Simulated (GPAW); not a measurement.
**Optical spectrum of BaS, level by level**

Aim: to see which settings the spectrum of BaS depends on, and what each costs.

Main program and level: GPAW 26.7.0; DFT, revPBE, plane-wave PAW (GPAW data sets), scalar-relativistic, RPA, optical limit.

Report form: the programs' logs are mostly left out.

**1. The structure**

The structure is cubic, space group Fm-3m (No. 225). Conventional cell: a = 6.388 Å, b = 6.388 Å, c = 6.388 Å, α = 90.00°, β = 90.00°, γ = 90.00°. Nearest to Ba lie 6 S at 3.19 Å. S has 6 Ba at 3.19 Å nearest. Farther neighbours and most contacts between anions are not listed.

Coordinates:

```cif
data_structure
_symmetry_space_group_name_H-M 'Fm-3m'
_symmetry_Int_Tables_number 225
_cell_length_a 6.3875
_cell_length_b 6.3875
_cell_length_c 6.3875
_cell_angle_alpha 90.000
_cell_angle_beta 90.000
_cell_angle_gamma 90.000
_cell_volume 260.61
loop_
_atom_site_label
_atom_site_type_symbol
_atom_site_symmetry_multiplicity
_atom_site_Wyckoff_symbol
_atom_site_fract_x
_atom_site_fract_y
_atom_site_fract_z
_atom_site_occupancy
Ba1 Ba 4 a 0.00000 0.00000 0.00000 1
S1 S 4 b 0.50000 0.00000 0.00000 1
```

**2. Ground state**

First the ground state: is it a metal or has it a gap?

This step: DFT, revPBE, plane-wave PAW (GPAW data sets), scalar-relativistic, ground state (GPAW 26.7.0).

gs.py

```python
from ase import Atoms
from ase.dft.bandgap import bandgap
from gpaw import GPAW, PW, FermiDirac

atoms = Atoms(['Ba', 'S'],
              cell=[[0.00000000, 3.19375000, 3.19375000],
                    [3.19375000, 0.00000000, 3.19375000],
                    [3.19375000, 3.19375000, 0.00000000]],
              scaled_positions=[[0.00000000, 0.00000000, 0.00000000],
                                [0.50000000, 0.50000000, 0.50000000]],
              pbc=[True, True, True])
atoms.calc = GPAW(mode=PW(400), xc='revPBE', kpts={'size': (6, 6, 6), 'gamma': True},
                  occupations=FermiDirac(0.05), maxiter=150, txt='gs.txt')
print('energy (eV)', atoms.get_potential_energy())
print('Fermi level (eV)', atoms.calc.get_fermi_level())
print('valence electrons', atoms.calc.get_number_of_electrons())
print('gap (eV)', bandgap(atoms.calc, output=None)[0])
print('direct gap (eV)', bandgap(atoms.calc, direct=True, output=None)[0])
atoms.calc.write('gs.gpw')
```

The run is started by

```console
OMP_NUM_THREADS=1 python gs.py
```

It took 4.4 s on 1 thread of Arm Neoverse V2, shared host; peak memory 0.13 GiB.

Numbers from this step:

```
energy                 : -9.643 eV
Fermi energy           : 6.121 eV
gap on the k-mesh      : 2.875 eV
direct gap on the mesh : 3.262 eV
electrons              : 16
```

There is a gap, 2.87 eV on this mesh (points off the mesh can give less), so no carriers' term is needed.

**3. Bands for the response**

The response needs many more empty bands than the density does.

This step: DFT, revPBE, plane-wave PAW (GPAW data sets), scalar-relativistic, bands at fixed density (GPAW 26.7.0).

nscf.py

```python
from ase.dft.bandgap import bandgap
from gpaw import GPAW, FermiDirac

calc = GPAW('gs.gpw').fixed_density(kpts={'size': (16, 16, 16), 'gamma': True}, nbands=24, convergence={'bands': 18},
                                    occupations=FermiDirac(0.001), txt='nscf.txt')
print('gap (eV)', bandgap(calc, output=None)[0])
print('direct gap (eV)', bandgap(calc, direct=True, output=None)[0])
calc.write('full.gpw', mode='all')
```

The run is started by

```console
OMP_NUM_THREADS=1 python nscf.py
```

Wall time 60 s (1 thread); peak memory 0.24 GiB.

Numbers from this step:

* gap on the k-mesh: 2.242 eV
* direct gap on the mesh: 2.370 eV

**4. Dielectric function, RPA**

Local fields let the induced charge screen the field inside the cell, which as a rule lowers ε, most along directions where the density is uneven.

This step: DFT, revPBE, plane-wave PAW (GPAW data sets), scalar-relativistic, RPA, optical limit (GPAW 26.7.0).

df.py

```python
from gpaw.response.df import DielectricFunction

df = DielectricFunction('full.gpw', frequencies={'type': 'nonlinear', 'domega0': 0.03, 'omega2': 8},
                        ecut=50,
                        eta=0.1,
                        nbands=18,
                        txt='df.txt')
for direction in ['x']:
    df.get_dielectric_function(xc='RPA', direction=direction, filename=f'df_{direction}.csv')
```

The run is started by

```console
OMP_NUM_THREADS=1 python df.py
```

It took 10 s on 1 thread; peak memory 0.3 GiB.

Read-outs, printed or worked out from the files:

```
electronic dielectric constant ε∞, mean over x, y and z (by symmetry where fewer were run) : 4.315
main peak of Im epsilon, first axis                                                        : 6.864 eV
```

Values under the direct gap are tails of Lorentzian lines. The Im ε, E ∥ x by photon energy; read off at these points:

```csv
photon energy (eV),"Im ε, E ∥ x"
0.00,0
0.50,0.0115
1.00,0.0256
1.50,0.0476
2.00,0.103
2.50,0.748
3.00,1.33
3.50,1.56
4.00,2.25
4.50,2.55
5.00,3.58
5.50,4.54
6.00,5.47
6.18,6.07
6.50,5.43
6.87,6.65
7.00,6.14
7.50,4.84
8.00,3.52
8.50,2.38
9.00,1.86
9.50,1.39
10.00,1.27
10.50,1.19
```

The Im ε, E ∥ x has its highest peak at 6.87 eV. 

**5. Local-field cutoff, 15 eV**

The size of the dielectric matrix is changed.

df.py, as its differences from that of step 4:

```diff
@@ -3,3 +3,3 @@
 df = DielectricFunction('full.gpw', frequencies={'type': 'nonlinear', 'domega0': 0.03, 'omega2': 8},
-                        ecut=50,
+                        ecut=15,
                         eta=0.1,
```

The run is started by

```console
OMP_NUM_THREADS=1 python df.py
```

Wall time 10 s (1 thread); peak memory 0.23 GiB.

This step gave:

| Quantity | Value |
| --- | --- |
| electronic dielectric constant ε∞, mean over x, y and z (by symmetry where fewer were run) | 4.393 |
| main peak of Im epsilon, first axis | 6.850 eV |

The local-field cutoff is low, so local fields may not be converged.

The runs together. The Im ε by photon energy; read off at these points:

```csv
photon energy (eV),base run,"local-field cutoff, 15 eV"
0.000,0,0
0.250,0.00561,0.00563
0.500,0.0115,0.0115
0.750,0.0180,0.0180
1.000,0.0256,0.0256
1.250,0.0350,0.0349
1.500,0.0476,0.0475
1.750,0.0669,0.0665
2.000,0.103,0.102
2.250,0.218,0.215
2.500,0.748,0.734
2.750,1.09,1.06
3.000,1.33,1.29
3.250,1.35,1.31
3.500,1.56,1.50
3.750,1.67,1.61
4.000,2.25,2.19
4.250,2.62,2.57
4.500,2.55,2.51
4.750,3.18,3.14
5.000,3.58,3.61
5.250,4.25,4.37
5.500,4.54,4.73
5.750,5.14,5.44
6.000,5.47,5.79
6.177,6.08,6.44
6.250,5.88,6.21
6.500,5.43,5.78
6.750,6.48,6.85
6.875,6.66,6.92
7.000,6.14,6.28
7.250,5.04,5.08
7.500,4.84,5.04
7.750,4.79,4.89
8.000,3.52,3.56
8.250,2.77,2.94
8.500,2.38,2.52
8.750,2.07,2.17
9.000,1.86,1.97
9.250,1.69,1.72
9.500,1.39,1.42
9.750,1.40,1.41
10.000,1.27,1.28
10.250,1.34,1.39
10.500,1.19,1.22
```

ε∞ goes from 4.32 to 4.39 and the main peak goes from 6.86 to 6.85 eV, at about the same cost with the bands' step included (this step alone took 10 s, against 10 s).

**6. ALDA kernel**

ALDA on top of RPA lets exchange and correlation respond too.

This step: DFT, revPBE, plane-wave PAW (GPAW data sets), scalar-relativistic, linear-response TDDFT with the ALDA kernel, optical limit (GPAW 26.7.0).

df.py

```python
from gpaw.response.df import DielectricFunction

df = DielectricFunction('full.gpw', frequencies={'type': 'nonlinear', 'domega0': 0.03, 'omega2': 8},
                        ecut=50,
                        eta=0.1,
                        nbands=18,
                        txt='df.txt')
for direction in ['x']:
    df.get_dielectric_function(xc='ALDA', direction=direction, filename=f'df_{direction}.csv')
```

The run is started by

```console
OMP_NUM_THREADS=1 python df.py
```

The job ended after 12 s (1 thread; peak memory 0.73 GiB).

Read-outs, printed or worked out from the files:

| Item | Value |
| --- | --- |
| electronic dielectric constant ε∞, mean over x, y and z (by symmetry where fewer were run) | 4.550 |
| main peak of Im epsilon, first axis | 6.710 eV |

The runs together. The Im ε by photon energy; read off at these points:

| photon energy (eV) | base run | ALDA kernel |
| --- | --- | --- |
| 0.000 | 0 | 0 |
| 0.250 | 0.00561 | 0.00627 |
| 0.500 | 0.0115 | 0.0129 |
| 0.750 | 0.0180 | 0.0201 |
| 1.000 | 0.0256 | 0.0286 |
| 1.250 | 0.0350 | 0.0392 |
| 1.500 | 0.0476 | 0.0536 |
| 1.750 | 0.0669 | 0.0754 |
| 2.000 | 0.103 | 0.117 |
| 2.250 | 0.218 | 0.247 |
| 2.500 | 0.748 | 0.851 |
| 2.750 | 1.09 | 1.24 |
| 3.000 | 1.33 | 1.53 |
| 3.250 | 1.35 | 1.56 |
| 3.500 | 1.56 | 1.80 |
| 3.750 | 1.67 | 1.94 |
| 4.000 | 2.25 | 2.63 |
| 4.250 | 2.62 | 3.02 |
| 4.500 | 2.55 | 2.94 |
| 4.750 | 3.18 | 3.64 |
| 5.000 | 3.58 | 4.06 |
| 5.250 | 4.25 | 4.86 |
| 5.500 | 4.54 | 5.23 |
| 5.750 | 5.14 | 5.88 |
| 6.000 | 5.47 | 6.17 |
| 6.177 | 6.08 | 6.76 |
| 6.250 | 5.88 | 6.46 |
| 6.500 | 5.43 | 5.92 |
| 6.710 | 6.46 | 6.88 |
| 6.750 | 6.48 | 6.83 |
| 6.875 | 6.66 | 6.70 |
| 7.000 | 6.14 | 5.98 |
| 7.250 | 5.04 | 4.77 |
| 7.500 | 4.84 | 4.66 |
| 7.750 | 4.79 | 4.47 |
| 8.000 | 3.52 | 3.27 |
| 8.250 | 2.77 | 2.70 |
| 8.500 | 2.38 | 2.31 |
| 8.750 | 2.07 | 1.98 |
| 9.000 | 1.86 | 1.79 |
| 9.250 | 1.69 | 1.57 |
| 9.500 | 1.39 | 1.30 |
| 9.750 | 1.40 | 1.31 |
| 10.000 | 1.27 | 1.21 |
| 10.250 | 1.34 | 1.34 |
| 10.500 | 1.19 | 1.20 |

ε∞ goes from 4.32 to 4.55 and the main peak goes from 6.86 to 6.71 eV, at about the same cost with the bands' step included (this step alone took 12 s, against 10 s).

The Im ε (base run) has its highest peak at 6.87 eV. 

**7. Scissors of 2 eV**

The gap is opened by hand; the transitions move up and the static response falls.

This step: DFT, revPBE, plane-wave PAW (GPAW data sets), scalar-relativistic, RPA, optical limit (GPAW 26.7.0).

df.py, as its differences from that of step 6:

```diff
@@ -6,4 +6,5 @@
                         nbands=18,
+                        eshift=2,
                         txt='df.txt')
 for direction in ['x']:
-    df.get_dielectric_function(xc='ALDA', direction=direction, filename=f'df_{direction}.csv')
+    df.get_dielectric_function(xc='RPA', direction=direction, filename=f'df_{direction}.csv')
```

The run is started by

```console
OMP_NUM_THREADS=1 python df.py
```

It took 10 s on 1 thread; peak memory 0.3 GiB.

Numbers from this step:

```
electronic dielectric constant ε∞, mean over x, y and z (by symmetry where fewer were run) : 3.561
main peak of Im epsilon, first axis                                                        : 8.867 eV
```

The runs together. The Im ε by photon energy; read off at these points:

| photon energy (eV) | base run | scissors of 2 eV |
| --- | --- | --- |
| 0.00 | 0 | 0 |
| 0.50 | 0.0115 | 0.00387 |
| 1.00 | 0.0256 | 0.00801 |
| 1.50 | 0.0476 | 0.0127 |
| 2.00 | 0.103 | 0.0185 |
| 2.50 | 0.748 | 0.0262 |
| 3.00 | 1.33 | 0.0377 |
| 3.50 | 1.56 | 0.0580 |
| 4.00 | 2.25 | 0.113 |
| 4.50 | 2.55 | 0.759 |
| 5.00 | 3.58 | 1.35 |
| 5.50 | 4.54 | 1.59 |
| 6.00 | 5.47 | 2.27 |
| 6.18 | 6.07 | 2.53 |
| 6.50 | 5.43 | 2.60 |
| 6.87 | 6.65 | 3.38 |
| 7.00 | 6.14 | 3.61 |
| 7.50 | 4.84 | 4.58 |
| 8.00 | 3.52 | 5.55 |
| 8.50 | 2.38 | 5.52 |
| 8.89 | 1.81 | 6.71 |
| 9.00 | 1.86 | 6.23 |
| 9.50 | 1.39 | 4.91 |
| 10.00 | 1.27 | 3.58 |
| 10.50 | 1.19 | 2.44 |

ε∞ goes from 4.32 to 3.56 and the main peak goes from 6.86 to 8.87 eV, at about the same cost with the bands' step included (this step alone took 10 s, against 10 s).

The Im ε (base run) has its highest peak at 6.87 eV. 

**8. Bootstrap kernel with scissors of 2 eV**

The bootstrap kernel takes its long-range strength from the dielectric function itself, with no typed parameter.

This step: DFT, revPBE, plane-wave PAW (GPAW data sets), scalar-relativistic, linear-response TDDFT with the bootstrap kernel, optical limit (GPAW 26.7.0).

df.py, as its differences from that of step 7:

```diff
@@ -9,2 +9,2 @@
 for direction in ['x']:
-    df.get_dielectric_function(xc='RPA', direction=direction, filename=f'df_{direction}.csv')
+    df.get_dielectric_function(xc='Bootstrap', direction=direction, filename=f'df_{direction}.csv')
```

The run is started by

```console
OMP_NUM_THREADS=1 python df.py
```

It took 10 s on 1 thread; peak memory 0.3 GiB.

Numbers from this step:

| Item | Value |
| --- | --- |
| electronic dielectric constant ε∞, mean over x, y and z (by symmetry where fewer were run) | 4.235 |
| main peak of Im epsilon, first axis | 7.545 eV |

The runs together. Table of Im ε by photon energy; read off at these points:

| photon energy (eV) | base run | bootstrap kernel with scissors of 2 eV |
| --- | --- | --- |
| 0.00 | 0 | 0 |
| 0.50 | 0.0115 | 0.00615 |
| 1.00 | 0.0256 | 0.0128 |
| 1.50 | 0.0476 | 0.0205 |
| 2.00 | 0.103 | 0.0304 |
| 2.50 | 0.748 | 0.0440 |
| 3.00 | 1.33 | 0.0653 |
| 3.50 | 1.56 | 0.105 |
| 4.00 | 2.25 | 0.223 |
| 4.50 | 2.55 | 1.74 |
| 5.00 | 3.58 | 2.89 |
| 5.50 | 4.54 | 3.36 |
| 6.00 | 5.47 | 5.05 |
| 6.18 | 6.07 | 5.29 |
| 6.50 | 5.43 | 5.43 |
| 6.87 | 6.65 | 6.59 |
| 7.00 | 6.14 | 6.90 |
| 7.50 | 4.84 | 7.71 |
| 8.00 | 3.52 | 6.85 |
| 8.50 | 2.38 | 5.86 |
| 9.00 | 1.86 | 4.56 |
| 9.50 | 1.39 | 3.64 |
| 10.00 | 1.27 | 2.36 |
| 10.50 | 1.19 | 1.79 |

ε∞ goes from 4.32 to 4.24 and the main peak, at 6.86 eV before, now lies at 7.54 eV, at about the same cost with the bands' step included (this step alone took 10 s, against 10 s). Kernel and scissors change together here, so their effects are mixed.

**9. Coarser mesh, 8×8×8**

A change of the response mesh tests the sum over the zone.

This step: DFT, revPBE, plane-wave PAW (GPAW data sets), scalar-relativistic, bands at fixed density (GPAW 26.7.0).

nscf.py, as its differences from that of step 3:

```diff
@@ -3,3 +3,3 @@
 
-calc = GPAW('gs.gpw').fixed_density(kpts={'size': (16, 16, 16), 'gamma': True}, nbands=24, convergence={'bands': 18},
+calc = GPAW('gs.gpw').fixed_density(kpts={'size': (8, 8, 8), 'gamma': True}, nbands=24, convergence={'bands': 18},
                                     occupations=FermiDirac(0.001), txt='nscf.txt')
```

The run is started by

```console
OMP_NUM_THREADS=1 python nscf.py
```

Run time: 13 s. Hardware: 1 thread; peak memory 0.15 GiB.

Against step 3 (now k-mesh 8×8×8), the gap on the k-mesh stays at 2.24 eV.

**10. Dielectric function on the coarser mesh, 8×8×8**

This step: DFT, revPBE, plane-wave PAW (GPAW data sets), scalar-relativistic, RPA, optical limit (GPAW 26.7.0).

df.py

```python
from gpaw.response.df import DielectricFunction

df = DielectricFunction('full.gpw', frequencies={'type': 'nonlinear', 'domega0': 0.03, 'omega2': 8},
                        ecut=50,
                        eta=0.1,
                        nbands=18,
                        txt='df.txt')
for direction in ['x']:
    df.get_dielectric_function(xc='RPA', direction=direction, filename=f'df_{direction}.csv')
```

The run is started by

```console
OMP_NUM_THREADS=1 python df.py
```

Elapsed: 3.8 s, on 1 thread; peak memory 0.28 GiB.

Read-outs, printed or worked out from the files:

| Item | Value |
| --- | --- |
| electronic dielectric constant ε∞, mean over x, y and z (by symmetry where fewer were run) | 4.318 |
| main peak of Im epsilon, first axis | 5.917 eV |

The Im ε has structure finer than the step of the table below, so its rows give means over 0.5 eV, whole bins alone (the curve runs from 0 to 10.7 eV). Peaks (eV: height): base run 6.87: 6.66; dielectric function on the coarser mesh, 8×8×8 5.51: 5.46, 5.92: 7.15, 6.82: 7.11, 7.79: 6.12, 8.64: 3.28.

The runs together. The Im ε by photon energy; means over each step:

| photon energy (eV) | base run | dielectric function on the coarser mesh, 8×8×8 |
| --- | --- | --- |
| 0.5 | 0.0116 | 0.0117 |
| 1.0 | 0.0259 | 0.0262 |
| 1.5 | 0.0487 | 0.0500 |
| 2.0 | 0.115 | 0.133 |
| 2.5 | 0.698 | 0.649 |
| 3.0 | 1.30 | 1.37 |
| 3.5 | 1.57 | 1.52 |
| 4.0 | 2.16 | 2.15 |
| 4.5 | 2.71 | 2.78 |
| 5.0 | 3.61 | 3.50 |
| 5.5 | 4.60 | 4.46 |
| 6.0 | 5.64 | 6.02 |
| 6.5 | 5.82 | 5.48 |
| 7.0 | 6.03 | 6.44 |
| 7.5 | 4.88 | 4.46 |
| 8.0 | 3.63 | 3.73 |
| 8.5 | 2.43 | 2.68 |
| 9.0 | 1.86 | 1.59 |
| 9.5 | 1.49 | 1.62 |
| 10.0 | 1.30 | 1.30 |

ε∞ stays at 4.32 and the main peak, at 6.86 eV before, now lies at 5.92 eV (another peak of like height takes the lead), in 24 % of the base run's time with the bands' step included (this step alone took 3.8 s, against 10 s).

**11. The ladder**

Times include the step that made the bands; memory is that of the last step alone.

Times are for 1 thread of Arm Neoverse V2, shared host. Results by setting:

```csv
no.,run,"electronic dielectric constant ε∞, mean over x, y and z (by symmetry where fewer were run)","main peak of Im epsilon, first axis (eV)",time,memory (GiB)
1,"dielectric function, RPA",4.315,6.864,70 s,0.3
2,"local-field cutoff, 15 eV",4.393,6.850,71 s,0.23
3,ALDA kernel,4.550,6.710,72 s,0.73
4,scissors of 2 eV,3.561,8.867,70 s,0.3
5,bootstrap kernel with scissors of 2 eV,4.235,7.545,70 s,0.3
6,"dielectric function on the coarser mesh, 8×8×8",4.318,5.917,17 s,0.28
```

**12. Results**

- electronic dielectric constant ε∞, mean over x, y and z (by symmetry where fewer were run) (RPA): 4.32
- main peak of Im epsilon, first axis: 6.86 eV

In words: ε∞ moves most in “scissors of 2 eV” (-17 %), “ALDA kernel” (+5 %) and “bootstrap kernel with scissors of 2 eV” (-2 %). It changes by under 1 % in “dielectric function on the coarser mesh, 8×8×8”. On the mesh the gap is 2.24 eV and the least direct gap 2.37 eV, so on this mesh the band edges lie at different points. Across the runs of step 11 the electronic dielectric constant ε∞, mean over x, y and z (by symmetry where fewer were run) runs from 3.56 (scissors of 2 eV) to 4.55 (ALDA kernel), while the wall time spans a factor of 4.4. In the base spectrum excitons and phonon-assisted transitions are missing; revPBE gaps are as a rule too small, which pulls the onset down and ε∞ up. Long-range and bootstrap kernels model the attraction of electron and hole only roughly. Spin-orbit coupling is left out although heavy atoms are present. The sum runs over mesh points, so small or evenly spaced maxima can still be ripples of the mesh. The curves end at 11 eV, about where the summed bands run out.

[Machine, clock and banner lines and Python warnings are left out of the logs.]

[Logs are printed without paths, hosts, clocks, repeated set-up lines and the standing remarks that a program may print on its own settings, such as how far it seeks lower states.]

[Hosts, paths, dates, database ids (printed as entryN), source tags and the programs' standing remarks are cut or masked in the printed files.]
